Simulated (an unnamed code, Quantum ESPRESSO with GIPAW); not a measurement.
# How 1H shifts follow the surroundings

All values are calculated: GIPAW with PBEsol, plane-wave PAW files from pslibrary 1.0.0 recipes, without spin-orbit coupling (Quantum ESPRESSO with GIPAW, a patched development version). Shifts follow from reference lines fitted to measured solids with this functional and these files. 1H: δ = (29.71 − σ) / 1.204, zero at TMS, fitted to 11 measured values, from Ca(BH4)2, Ca(OH)2, CsH2PO4, LiBH4, LiH, MgH2, NaH, NaOH and NH4H2PO4, with a scatter of 0.61 ppm r.m.s., with σ taken with the shape term of a sphere. Kinds of site that fitted badly were split off after the misses were seen, so the scatter is that of the points kept. Spans are on the shift scale, from tensors without the shape term.

Some cells are computed entries of the Materials Project and may be hypothetical forms.

One H site from each crystal (a cation's neighbours lie within 1.2 to 1.3 times its shortest bond, with room for larger anions, an anion's are the cations that count it, and covalent partners count by their radii):

```tsv
crystal	space group	surroundings	neighbours	mean bond (Å)	δ_iso (ppm)	span (ppm)
NaHF2	C2	centred between two F	2	1.145	13.50	38.79
K2LiAlH6	Fm-3m	bound to Al	1	1.787	3.13	1.68
KMgH3	Pm-3m	bound to Mg2K4	6	2.568	3.09	1.12
KAlH4	I4_1/a	bound to Al	1	1.645	1.95	1.61
LiH2N	P-42_1m	bound to N	1	1.035	-0.79	12.73
NaOH	P4/nmm	bound to O, H bond to O at 2.24 Å	1	0.976	-1.31	16.59
KH2N	P2_1/m	bound to N	1	1.035	-3.08	8.81
```

Ranges by kind of site: Al: 1.95 to 3.13 ppm (2 sites); N: -3.08 to -0.79 ppm (2 sites).

**Question.** Estimate the values for two more sites:

```tsv
crystal	space group	surroundings	neighbours	mean bond (Å)
CH4N2S	Pmc2_1	bound to N	1	1.012
LiH2N	Cc	bound to N	1	1.036
```

Calculated:

```tsv
crystal	space group	surroundings	neighbours	mean bond (Å)	δ_iso (ppm)	span (ppm)
CH4N2S	Pmc2_1	bound to N	1	1.012	3.35	6.19
LiH2N	Cc	bound to N	1	1.036	-2.01	10.57
```

CH4N2S (Pmc2_1) lies 4.1 ppm outside the range of the 2 listed sites of the same kind. LiH2N (Cc) lies inside the range of the 2 listed sites of the same kind.

Measured cost of this study's runs, whether or not they are used above, on shared hosts:

| program | run | level | formula | atoms | k-mesh | cutoff | hardware | runs | wall time |
| --- | --- | --- | --- | --- | --- | --- | --- | --- | --- |
| unnamed code | SCF and fields at the nuclei | PBEsol | NaHO | 6 | 5×5×7 | 420 eV | 4 threads of AMD EPYC 7R43 (Zen 3) | 1 | 0.63 s |
| unnamed code | SCF and fields at the nuclei | PBEsol | KH2N | 8 | 6×7×5 | 420 eV | 4 threads of Intel Xeon 6975P-C (Granite Rapids) | 1 | 0.98 s |
| unnamed code | SCF and fields at the nuclei | PBEsol | various | 4 to 16 | 3×4×3 to 9×9×9 | 420 eV | 4 threads of Arm Neoverse V1 | 5 | 0.87 to 2.9 s each |
| unnamed code | SCF and fields at the nuclei | PBEsol | LiH2N | 8 | 5×5×4 | 420 eV | 4 threads of Arm Neoverse V2 | 1 | 0.64 s |
| unnamed code | SCF and fields at the nuclei | PBEsol | KMgH3 | 5 | 6×6×6 | 420 eV | 2 threads of AMD EPYC 9R45 (Zen 5) | 1 | 1.3 s |
| unnamed code | SCF and fields at the nuclei | PBEsol | NaHF2 | 4 | 5×5×6 | 420 eV | 4 threads of Intel Xeon Platinum 8559C (Emerald Rapids) | 1 | 0.55 s |

Each time is that of one step. Some steps read the files of earlier runs, which need not all be listed here.

[Logs are printed without paths, hosts, clocks, repeated set-up lines and the standing remarks that a program may print on its own settings, such as how far it seeks lower states.]

[Hosts, paths, dates, database ids (printed as entryN), source tags and the programs' standing remarks are cut or masked in the printed files.]

[This study's Quantum ESPRESSO runs used a patched development version (8.0dev).]
